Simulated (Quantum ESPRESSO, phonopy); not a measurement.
## AlP: highest at Gamma without the LO-TO term against volume, fitted and tested on a withheld row

The database entry behind the starting cell differs from later determinations by our own check (0.1 to 0.3 % short, probably kX units), so it need not match the best structure at ambient conditions.

System: AlP, 1 Al and 1 P in the cell, space group F-43m. From the study “Grüneisen parameters and expansion of AlP (F-43m)”.

Method: DFT LDA, scalar-relativistic, plane waves, GBRV ultrasoft pseudopotentials (Quantum ESPRESSO 7.5). Settings shared by all rows: cutoff 40 Ry. The supercell is 9.6 Å across at its narrowest and was not tested against a larger one: only its own wavevectors are exact, and acoustic branches between them, with the entropy at low temperature, can be off.

The table, with one value held back:

```csv
volume (Å³/atom),highest at Gamma without the LO-TO term (cm⁻¹)
19.439,458.33
19.739,449.93
20.04,441.76
20.341,?
20.641,426.18
21.042,416.25
```

Q: Fit the rows given and predict the highest at Gamma without the LO-TO term at volume = 20.341 Å³/atom.

**Law.** A mode with a constant Grüneisen parameter γ obeys ln ω = const − γ ln V, a straight line in u = ln(V/20.341). In symbols, ln ω = c0 + c1 u, with highest at Gamma without the LO-TO term in cm⁻¹.

**Fit.** Least squares on 5 rows: the means are -0.0083568 for u and 6.08274 for ln ω; the sums about the means are Sxx = 0.0041952 and Sxy = -0.00509728. So c1 = Sxy/Sxx = -1.215 and c0 = 6.08274 − c1 × (-0.0083568) = 6.07259.

```csv
volume (Å³/atom),u,ln ω,computed,fit,computed − fit
19.439,-0.045357,6.1276,458.33,458.380,-0.050
19.739,-0.030042,6.1091,449.93,449.930,0.000
20.04,-0.014908,6.0908,441.76,441.732,0.028
20.641,0.014641,6.0549,426.18,426.154,0.026
21.042,0.033882,6.0313,416.25,416.307,-0.057
```

The slope gives γ = −c1 = 1.22: the frequency falls as the cell expands.

**Prediction.** At volume = 20.341 Å³/atom, u = 0, the fit gives ln ω = 6.0726, so the law predicts 433.803 cm⁻¹. The computed value is 433.84 cm⁻¹, 0.037 above the prediction (under 0.1 % of it). The row lies between fitted rows, so this is an interpolation.

Wall times in the study that this comes from, which may hold more runs than are used here (LDA, AlP, cutoff 40 Ry), on shared hosts:

| program | run | atoms | k-mesh | supercell | hardware | runs | wall time |
| --- | --- | --- | --- | --- | --- | --- | --- |
| Quantum ESPRESSO's pw.x | SCF | 2 | 6×6×6 | – | 8 MPI ranks of Arm Neoverse V2 | 1 | 1.2 s |
| Quantum ESPRESSO's pw.x | cell relaxation | 2 | 8×8×8 | – | 8 MPI ranks of Arm Neoverse V2 | 1 | 3.9 s |
| Quantum ESPRESSO's pw.x | SCF | 2 | 8×8×8 | – | 8 MPI ranks of Arm Neoverse V2 | 6 | 1.6 to 1.7 s each |
| Quantum ESPRESSO's ph.x | phonons by linear response | 2 | 8×8×8 | – | 8 MPI ranks of Arm Neoverse V2 | 6 | 13 to 15 s each |
| Quantum ESPRESSO's pw.x | SCF | 54 in the unit cell | 2×2×2 | 3×3×3 | 4 MPI ranks of Arm Neoverse V2 | 7 | 9.6 to 10 min each |

Each time is that of one step. Some steps read the files of earlier runs, which need not all be listed here.

[Logs are printed without paths, hosts, clocks, repeated set-up lines and the standing remarks that a program may print on its own settings, such as how far it seeks lower states.]

[Hosts, paths, dates, database ids (printed as entryN), source tags and the programs' standing remarks are cut or masked in the printed files.]

[A step with changed settings may run another functional than the one named; its input shows which.]
